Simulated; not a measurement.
# CsGeCl3 (R3m): band gap by G0W0 on HSE06

Wanted: the gap of CsGeCl3 (R3m) with a many-body correction, and the time that it takes.

Program: the unnamed code. Level of theory: HSE06, then G0W0 on it, plane waves, PAW. Results are calculated unless marked as measured.

## 1. Set-up

It takes space group R3m (No. 160, trigonal). The conventional cell has a = 7.694 Å, b = 7.694 Å, c = 9.535 Å, α = 90.00°, β = 90.00°, γ = 120.00°. Nearest to Cs lie 12 Cl at 3.86 to 3.90 Å. Nearest to Ge lie 3 Cl at 2.37 Å. Nearest to Cl lie 2 Ge at 2.37 to 3.10 Å and 4 Cs at 3.86 to 3.90 Å. Farther neighbours and most contacts between anions are not listed.

Structure file:

```cif
data_structure
_symmetry_space_group_name_H-M 'P 1'
_symmetry_Int_Tables_number 1
_cell_length_a 5.4619
_cell_length_b 5.4619
_cell_length_c 5.4619
_cell_angle_alpha 89.546
_cell_angle_beta 89.546
_cell_angle_gamma 89.546
_cell_volume 162.93
loop_
_atom_site_label
_atom_site_type_symbol
_atom_site_fract_x
_atom_site_fract_y
_atom_site_fract_z
_atom_site_occupancy
Cs1 Cs 0.99840 0.99840 0.99840 1
Ge2 Ge 0.51553 0.51553 0.51553 1
Cl3 Cl 0.49671 0.49671 0.94864 1
Cl4 Cl 0.49671 0.94864 0.49671 1
Cl5 Cl 0.94864 0.49671 0.49671 1
```

The cell and positions are those that the Materials Project relaxed with its own functionals (PBE, PBE+U or r2SCAN), kept fixed. Spin-orbit coupling is left out unless a step names it. The default PAW set here is soft_2. Its files were made with PBE.

## 2. HSE06 levels on the mesh and at listed points

HSE06 mixes in a quarter of exact exchange at short range.

This step: DFT, HSE06, plane waves, PAW.

File input.yaml:

```yaml
crystal:
  lattice:
    - [3.8468163907, 2.2209604787, 3.1783005336]
    - [-3.8468163907, 2.2209604787, 3.1783005336]
    - [0.0, -4.4419209574, 3.1783005336]
  atoms:
    - { symbol: Cs, position: [0.99840335, 0.99840335, 0.99840335] }
    - { symbol: Ge, position: [0.51553315, 0.51553315, 0.51553315] }
    - { symbol: Cl, position: [0.49671267, 0.49671267, 0.94863817] }
    - { symbol: Cl, position: [0.49671267, 0.94863817, 0.49671267] }
    - { symbol: Cl, position: [0.94863817, 0.49671267, 0.49671267] }
kpoints:
  mp_grid: { grid: [4, 4, 4] }
  band_path:
    path:
      - [0.0, 0.0, 0.0]
      - [0.5, 0.5, 0.5]
      - [0.5077962409, 0.4922037591, 0.5]
      - [0.5, -0.4922037591, 0.4922037591]
      - [0.5, 0.0, 0.0]
      - [0.4961018796, -0.4961018796, 0.0]
      - [0.5038981204, 0.0, 0.4961018796]
      - [0.5, 0.0, 0.5]
    npoints: 1
hamiltonian:
  xc: hse06
scf:
  occupations: { method: fixed }
  n_extra_bands: 5
output:
  forces: true
  stress: true
  eigenvalues: true
```

On the command line:

```sh
$ dft run input.yaml --threads 3 --pin off --max-ram 64512MiB --backend cuda --events-out ev --progress --plain --runs-dir out --devices 1 --max-vram 24GiB  # rebuilt from the run's record
```

Numbers of over 12 decimals in the logs are rounded to 6 here.

What it wrote:

```text
Warning: output.stress: scf.convergence.dr2_threshold = 1e-7 eV (the SCF's general default) is looser than the 5e-10 eV advised for a printed stress (1e-10 eV for each atom of the cell: 5). What an SCF threshold leaves in a stress goes as its square root, and in the free energy as the threshold itself, and one threshold admits the most on a small cell: [figures from the program's tests cut] Set scf.convergence.dr2_threshold to 5e-10 eV or tighter. The threshold is an SCF's pass mark: one that does not reach it within its budget of iterations ends unconverged, or closes short of it on a stop that the run arms, and scf.convergence.dr2_threshold's page says what that costs each kind of run
Warning: output.stress: scf.exx.energy_threshold = 1e-6 eV is looser than the 5e-8 eV advised for a stress under a hybrid functional (1e-8 eV for each atom of the cell: 5). Every SCF of the exchange loop can meet its threshold on dr2 while the loop round them stops early: no threshold on dr2 bounds what that leaves in the stress. Set scf.exx.energy_threshold to 5e-8 eV or tighter. The threshold is the loop's pass mark: a loop that does not reach it within its budget of cycles ends unconverged, and scf.exx.energy_threshold's page has the law
scf.n_extra_bands = 5 over 22 filled bands (N_el = 44.0): the run solves 27 bands
GPUs: using 1 of 1 available (devices: 1).
Engine: dft, x86_64-unknown-linux-gnu
Pseudopotentials: kind: paw
Pseudopotential: Cs, paw, valence charge 9, recommended cutoff 420 eV (normal), Cs.paw
Pseudopotential: Ge, paw, valence charge 14, recommended cutoff 420 eV (normal), Ge.paw
Pseudopotential: Cl, paw, valence charge 7, recommended cutoff 420 eV (normal), Cl.paw
Functional definition: HSE06
  parameter a = 0.25
  parameter omega = 0.11/bohr
  exchange = pbe_x - a*pbe_x_sr(omega) + a*exact_x_sr(omega)
  correlation = pbe_c
davidson cushion auto → on  (no smearing: the cushion is to keep the highest requested band from converging to the state above it; pin scf.eigensolver.cushion to override)
device memory: the entry about to start is reckoned to put 1.1 GiB on a device that reports 66.2 GiB free (of which the cap on the GPU budget leaves the run 24.0 GiB)
GPU FFT provider: cuFFT
GPU libraries: cuBLAS 13.8.2, cuFFT 12.4.0, cuSOLVER 12.3.4
Crystal: 5 atoms, lattice volume = 162.925 Å³
Basis set: ecut = 420 eV, 3179 PW (Γ), exchange–correlation on 80×80×80 points (8 copies of the dense FFT grid, shifted against one another)
Bands: 27, of which v1, the nominal top of the filled ones, is band 22 counted from 1 (21 counted from 0)
Symmetry: 6 space group operations
Space group: R3m (ITA 160), of the structure as read, at distance tolerance 5.5e-5 Å
k-points: 13 of 64 (time reversal used)
Non-local potential: Cs, projectors of the file, l = 0: 3, l = 1: 2, l = 2: 2, l = 3: 2
Non-local potential: Ge, projectors of the file, l = 0: 2, l = 1: 2, l = 2: 3, l = 3: 1
Non-local potential: Cl, projectors of the file, l = 0: 2, l = 1: 2, l = 2: 2
PAW form: soft (Blöchl's): semilocal exchange-correlation on the pseudo side does not see the compensation charge
PAW frozen core: Cs, regenerated for the run's functional, and the local potential with it (the file was generated under x = pbe(κ = 0.804, μ = 0.219515), c = pbe(β = 0.066725))
PAW frozen core: Ge, regenerated for the run's functional, and the local potential with it (the file was generated under x = pbe(κ = 0.804, μ = 0.219515), c = pbe(β = 0.066725))
PAW frozen core: Cl, regenerated for the run's functional, and the local potential with it (the file was generated under x = pbe(κ = 0.804, μ = 0.219515), c = pbe(β = 0.066725))
PAW one-centre angular grid: Cs, 194 points (default); XC on 96 Gauss nodes
PAW one-centre angular grid: Ge, 590 points (default); XC on 64 Gauss nodes
PAW one-centre angular grid: Cl, 110 points (default); XC on 64 Gauss nodes
Initial density: superposition of atomic densities (neutral atoms: chi_scale 0, normalization atom), corrected by the library's trained network
Initial wavefunctions: pseudopotential atomic-orbital guess
GPU buffer pool allocated for 64000 grid points (all kernels)
GPU transforms: local potential and band sums: pruned to the plane-wave sphere, on 40×40×40
Functional: x = pbe(κ = 0.804, μ = 0.219515), c = pbe(β = 0.066725), warm-up for x = pbe(κ = 0.804, μ = 0.219515) + 0.25 (exact − pbe) at short range (hse, ω = 0.207870 Å⁻¹), c = pbe(β = 0.066725); HSE06 as pw.x's `hse` composes it (authors' and Libxc's form: `xc: wpbeh`)
SCF iter   1: F=—  HF=-13211.039949 eV  |F-HF|=—  |Δ(HF+E_count)|=         —  Δρ=1.00e-3  dr2=1.88e-3  ethr=1.77e-3  ⟨swp⟩=13.0  Hψ=1735  notcnv=0
preconditioner: auto → none  [insulator: Δε(μ)=2.103 eV  Ē_g=10.983 eV  n_scr=26 (ndim 8)  ℏωp=16.5 eV  f_vac=0.066]
SCF iter   2: F=-13211.041276 eV  HF=-13211.041286 eV  |F-HF|=1.02e-5  |Δ(HF+E_count)|=   1.34e-3  Δρ=4.26e-4  dr2=2.85e-4  ethr=4.27e-6  ⟨swp⟩=6.9  Hψ=1456  notcnv=0  defer=7
SCF 1 stopped early in 2 iterations: F = -13211.041276 eV  dr2 = 2.85e-4
  greatest PAW one-centre occupation: 0.999 electrons in one spin orbital (limit 2), on the Ge atom at site 1 (counted from 0), in its partial waves of l = 2
device memory: the entry about to start is reckoned to put 1.5 GiB (of the 1.6 GiB reckoned in all, the device holds 0.1 GiB already) on a device that reports 68.3 GiB free (of which the cap on the GPU budget leaves the run 23.9 GiB)
GPU FFT provider: cuFFT
GPU libraries: cuBLAS 13.8.2, cuFFT 12.4.0, cuSOLVER 12.3.4
Initial density: handed on by an earlier stage of this run
Initial wavefunctions: those handed on with the density
GPU buffer pool allocated for 64000 grid points (all kernels)
GPU transforms: local potential and band sums: pruned to the plane-wave sphere, on 40×40×40
Functional: x = pbe(κ = 0.804, μ = 0.219515) + 0.25 (exact − pbe) at short range (hse, ω = 0.207870 Å⁻¹), c = pbe(β = 0.066725); HSE06 as pw.x's `hse` composes it (authors' and Libxc's form: `xc: wpbeh`)
Exchange kernel: α = 0.2500, screened, ω = 0.2079 Å⁻¹, Wigner–Seitz truncation, v(0) = 1046.3657 eV·Å³, q-mesh 4×4×4, nearest image of the exchange supercell L = 21.85 Å, pair-density grid 24×24×24, without the augmentation charges, whose exchange is taken in its separable form by FFT convolution over the k-point mesh (sized by the pseudopotential files, 40×40×40 at the most), smooth part of the exact exchange by density-matrix convolution in up to 6.20 GiB of GPU memory as planned if the GPU has room (build and FFT work areas not counted)
Frozen-core exchange: fock
SCF iter   1: F=—  HF=-13218.834885 eV  |F-HF|=—  |Δ(HF+E_count)|=         —  Δρ=5.07e-3  dr2=2.41e-2  ethr=6.49e-6  ⟨swp⟩=8.7  Hψ=1774  notcnv=0
preconditioner: auto → none  [insulator: Δε(μ)=2.830 eV  Ē_g=10.469 eV  n_scr=26 (ndim 8)  ℏωp=14.8 eV  f_vac=0.065]
SCF iter   2: F=—  HF=-13218.820045 eV  |F-HF|=—  |Δ(HF+E_count)|=   1.48e-2  Δρ=1.65e-3  dr2=3.29e-3  ethr=6.49e-6  ⟨swp⟩=4.0  Hψ=1148  notcnv=0
SCF iter   3: F=—  HF=-13218.828572 eV  |F-HF|=—  |Δ(HF+E_count)|=   8.53e-3  Δρ=9.96e-4  dr2=9.38e-4  ethr=5.10e-6  ⟨swp⟩=3.6  Hψ=1016  notcnv=0  defer=1
iter 4 solved again at ethr=1.06e-7 eV; its pass at ethr=2.00e-6 eV (dr2=4.68e-5 eV) is discarded
SCF iter   4: F=—  HF=-13218.828285 eV  |F-HF|=—  |Δ(HF+E_count)|=   2.87e-4  Δρ=2.56e-4  dr2=6.14e-5  ethr=1.06e-7  ⟨swp⟩=3.9  Hψ=1741  notcnv=0
SCF iter   5: F=—  HF=-13218.828389 eV  |F-HF|=—  |Δ(HF+E_count)|=   1.04e-4  Δρ=8.81e-5  dr2=1.65e-5  ethr=1.06e-7  ⟨swp⟩=4.7  Hψ=1002  notcnv=0  defer=3
SCF iter   6: F=-13218.828384 eV  HF=-13218.828385 eV  |F-HF|=1.38e-6  |Δ(HF+E_count)|=   3.57e-6  Δρ=2.22e-5  dr2=3.13e-6  ethr=3.40e-8  ⟨swp⟩=3.8  Hψ=1027  notcnv=0
SCF 2 stopped early in 6 iterations: F = -13218.828384 eV  dr2 = 3.13e-6
  Residual-converged pass: ⟨swp⟩=4.0  Hψ=1125  notcnv=0  max |occ|·‖R‖ = 6.4e-6 eV (tolerance 6.7e-6 eV)  dr2=3.22e-6  dr2_onsite=1.03e-7  max |Δocc| = 0.0e0
  greatest PAW one-centre occupation: 0.998 electrons in one spin orbital (limit 2), on the Ge atom at site 1 (counted from 0), in its partial waves of l = 2
hybrid outer 1: dexx = +1.018e-2 eV, tail = 4.13e-5 eV
GPU FFT provider: cuFFT
GPU libraries: cuBLAS 13.8.2, cuFFT 12.4.0, cuSOLVER 12.3.4
GPU buffer pool allocated for 64000 grid points (all kernels)
GPU transforms: local potential and band sums: pruned to the plane-wave sphere, on 40×40×40
Exchange kernel: α = 0.2500, screened, ω = 0.2079 Å⁻¹, Wigner–Seitz truncation, v(0) = 1046.3657 eV·Å³, q-mesh 4×4×4, nearest image of the exchange supercell L = 21.85 Å, pair-density grid 24×24×24, without the augmentation charges, whose exchange is taken in its separable form by FFT convolution over the k-point mesh (sized by the pseudopotential files, 40×40×40 at the most), smooth part of the exact exchange by density-matrix convolution in up to 6.20 GiB of GPU memory as planned if the GPU has room (build and FFT work areas not counted)
Frozen-core exchange: fock
SCF iter   1: F=—  HF=-13218.828353 eV  |F-HF|=—  |Δ(HF+E_count)|=         —  Δρ=3.00e-5  dr2=1.14e-6  ethr=4.70e-7  ⟨swp⟩=3.3  Hψ=879  notcnv=0
preconditioner: auto → none  [insulator: Δε(μ)=2.852 eV  Ē_g=10.465 eV  n_scr=26 (ndim 8)  ℏωp=14.8 eV  f_vac=0.070]
SCF iter   2: F=—  HF=-13218.828353 eV  |F-HF|=—  |Δ(HF+E_count)|=   8.67e-7  Δρ=1.82e-5  dr2=4.05e-7  ethr=2.22e-9  ⟨swp⟩=5.4  Hψ=1272  notcnv=0  defer=5
SCF iter   3: F=—  HF=-13218.828353 eV  |F-HF|=—  |Δ(HF+E_count)|=   8.52e-8  Δρ=7.22e-6  dr2=3.71e-8  ethr=7.90e-10  ⟨swp⟩=3.0  Hψ=884  notcnv=0
SCF iter   4: F=—  HF=-13218.828353 eV  |F-HF|=—  |Δ(HF+E_count)|=   4.63e-8  Δρ=1.71e-6  dr2=2.90e-9  ethr=7.39e-11  ⟨swp⟩=5.8  Hψ=1085  notcnv=0  defer=8
SCF iter   5: F=-13218.828353 eV  HF=-13218.828353 eV  |F-HF|=7.28e-11  |Δ(HF+E_count)|=  3.78e-10  Δρ=3.83e-7  dr2=2.68e-10  ethr=5.41e-12  ⟨swp⟩=3.4  Hψ=1013  notcnv=0  defer=1
SCF 3 converged in 5 iterations: F = -13218.828353 eV  dr2 = 2.68e-10
  Residual-converged pass: ⟨swp⟩=3.0  Hψ=858  notcnv=0  max |occ|·‖R‖ = 6.8e-7 eV (tolerance 7.0e-7 eV)  dr2=2.66e-10  dr2_onsite=1.48e-11  max |Δocc| = 0.0e0
hybrid outer 2: dexx = +1.018e-6 eV, tail = 2.19e-8 eV, Δε = 2.10e-3 eV (about 6.02e-5 eV left of the loop's levels), ΔF = 1.43e-2 eV/Å (tail 1.90e-3)
GPU FFT provider: cuFFT
GPU libraries: cuBLAS 13.8.2, cuFFT 12.4.0, cuSOLVER 12.3.4
GPU buffer pool allocated for 64000 grid points (all kernels)
GPU transforms: local potential and band sums: pruned to the plane-wave sphere, on 40×40×40
Exchange kernel: α = 0.2500, screened, ω = 0.2079 Å⁻¹, Wigner–Seitz truncation, v(0) = 1046.3657 eV·Å³, q-mesh 4×4×4, nearest image of the exchange supercell L = 21.85 Å, pair-density grid 24×24×24, without the augmentation charges, whose exchange is taken in its separable form by FFT convolution over the k-point mesh (sized by the pseudopotential files, 40×40×40 at the most), smooth part of the exact exchange by density-matrix convolution in up to 6.20 GiB of GPU memory as planned if the GPU has room (build and FFT work areas not counted)
Frozen-core exchange: fock
SCF iter   1: F=—  HF=-13218.828353 eV  |F-HF|=—  |Δ(HF+E_count)|=         —  Δρ=1.31e-6  dr2=1.27e-9  ethr=2.49e-10  ⟨swp⟩=5.6  Hψ=855  notcnv=0
SCF iter   2: F=-13218.828353 eV  HF=-13218.828353 eV  |F-HF|=5.28e-11  |Δ(HF+E_count)|=  2.75e-10  Δρ=2.97e-7  dr2=9.02e-11  ethr=2.75e-12  ⟨swp⟩=4.8  Hψ=1107  notcnv=0
SCF 4 converged in 2 iterations: F = -13218.828353 eV  dr2 = 9.02e-11
  Residual-converged pass: ⟨swp⟩=3.0  Hψ=760  notcnv=0  max |occ|·‖R‖ = 6.6e-7 eV (tolerance 6.7e-7 eV)  dr2=9.23e-11  dr2_onsite=1.57e-10  max |Δocc| = 0.0e0
hybrid outer 3: dexx = +2.636e-10 eV, tail = 4.98e-10 eV, Δε = 6.13e-5 eV (about 1.64e-5 eV left of the loop's levels), ΔF = 3.46e-5 eV/Å (tail 1.94e-4)
the search or the solves at the SCF's close seem to have found levels that the self-consistency loop had missed (the run counts 1). By its estimate they hold under 1e-12 electrons; where the run keeps them, the occupations were computed again with them
device memory: the entry about to start is reckoned to put 0.7 GiB on a device that reports 65.7 GiB free (of which the cap on the GPU budget leaves the run 24.0 GiB)
NSCF: frozen V_eff on 8 k-points
hybrid SCF converged: 3 outer / 13 inner (+2 warm-up), last move |dexx| = 2.64e-10 eV, tail = 4.98e-10 eV
Stability not checked: this state was not tested for a lower state beside it, because the functional holds exact exchange (a hybrid, or Hartree-Fock), whose exchange loop this test does not read (fock_operator; see scf.lower_state_search)
Free energy (F): -13218.828353 eV
Frozen-core exchange: fock
Harris-Foulkes:  -13218.828353 eV  (|F-HF|=5.28e-11)
Internal energy: -13218.828353 eV  (E = F + TS)
E sigma→0 (E₀):  -13218.828353 eV
Fermi energy:    3.360802 eV
--- Per-component energies (eV) ---
  E_band       = -411.842563
  E_kinetic    = 733.229031
  E_local      = -4204.725567  (includes V_loc(G=0)·N_el)
  E_nonlocal   = 529.079841
  E_hartree    = 1740.847717
  E_xc         = -458.839518
  E_vxc        = -445.255399  (∫ρ·V_xc dr)
  E_exx        = -116.115104  (= α·E_x^exact, valence–valence)
  E_paw        = -9062.033026  (= ΣΔE_a)
  E_vpaw       = -273.636183  (= ΣTr[D̂ρ^β])
  E_aug_tail   = 0.000585  (compensation charges beyond the density's cutoff)
  E_ewald      = -2379.415687
  E_core_change = -0.856624  (= ΣΔE_core)
  E_smearing   = -0.000000  (= −TS)
  E_closure    = 0.000000  (closes the sum)
  Σ components = -13218.828353   (vs F -13218.828353, Δ=0.00e0)
--- Forces (eV/Å), atoms counted from 1 ---
  atom   1  Cs     0.00000000    -0.00000000     0.00536593
  atom   2  Ge    -0.00000000     0.00000000    -0.04294042
  atom   3  Cl    -0.00000000     0.00775959     0.01251407
  atom   4  Cl     0.00672000    -0.00387979     0.01251407
  atom   5  Cl    -0.00672000    -0.00387979     0.01251407
  max |Σ_I F_I| component: 3.23e-5 eV/Å
--- Stress (GPa, compression-positive) ---
        0.451809      -0.000000      -0.000000
       -0.000000       0.451809       0.000000
       -0.000000       0.000000       0.496231
  P = ⅓ Tr σ = 0.4666 GPa (4.666 kbar)
--- Band table (eV; the first three rows and the last of 13) ---
  k-point 0: bands = [... 18 lower, 0.1140, 0.2557, 0.2557, 0.5564, 7.7056, 8.4577, 8.4577, 9.1959, ... 1 higher]
  k-point 1: bands = [... 18 lower, 0.0705, 0.1098, 0.2078, 0.9213, 8.2273, 8.6205, 8.8628, 8.9701, ... 1 higher]
  k-point 2: bands = [... 18 lower, 0.0065, 0.1032, 0.1372, 1.5616, 7.0876, 8.9848, 9.3924, 9.6469, ... 1 higher]
  k-point 12: bands = [... 18 lower, 0.5119, 0.5119, 0.5701, 3.3608, 6.2127, 6.2127, 6.2845, 9.5671, ... 1 higher]
```

The job ended after 31 s (1 × NVIDIA H100 80GB HBM3 (shared by 3 runs) with 3 threads of AMD EPYC 7R13 (Zen 3), shared host; peak memory 3.2 GiB).

The column dr2 measures how far the density is from self-consistency, as an energy; F and HF (Harris–Foulkes) agree once it is small.

Numbers from this step:

- gap: 2.852 eV
- valence top at: T
- conduction bottom at: T
- least direct gap: 2.852 eV
- exact-exchange fraction: 0.25

Over mesh and listed points the gap is 2.852 eV, direct, at k = (0.500, 0.500, 0.500). The program's warnings for this run: stress exchange threshold loose; stress scf threshold loose.

(Continued in part 2 of 2.)

[Paths, hosts, dates, memory and timing lines, banners, echoed tables and standing remarks are left out of the program output.]

[Logs are printed without paths, hosts, clocks, repeated set-up lines and the standing remarks that a program may print on its own settings, such as how far it seeks lower states.]

[Runs of the session that timed out or met a known fault of the program may be left out.]

[Cells called generated may have been cut or substituted from an entry of the Crystallography Open Database or the Materials Project.]

[Hosts, paths, dates, database ids (printed as entryN), source tags and the programs' standing remarks are cut or masked in the printed files.]

[Where an RPA ε∞ is given, it is that of the G0W0 mesh and is not shown converged in it. Names of k-points follow the symmetry that the program found, which can be lower than the space group named. Band edges on a path are those of the sampled points; other points can move an edge, and change direct to indirect where valleys lie close.]

[Hybrid gaps are those of their k-mesh and are not shown converged in it.]
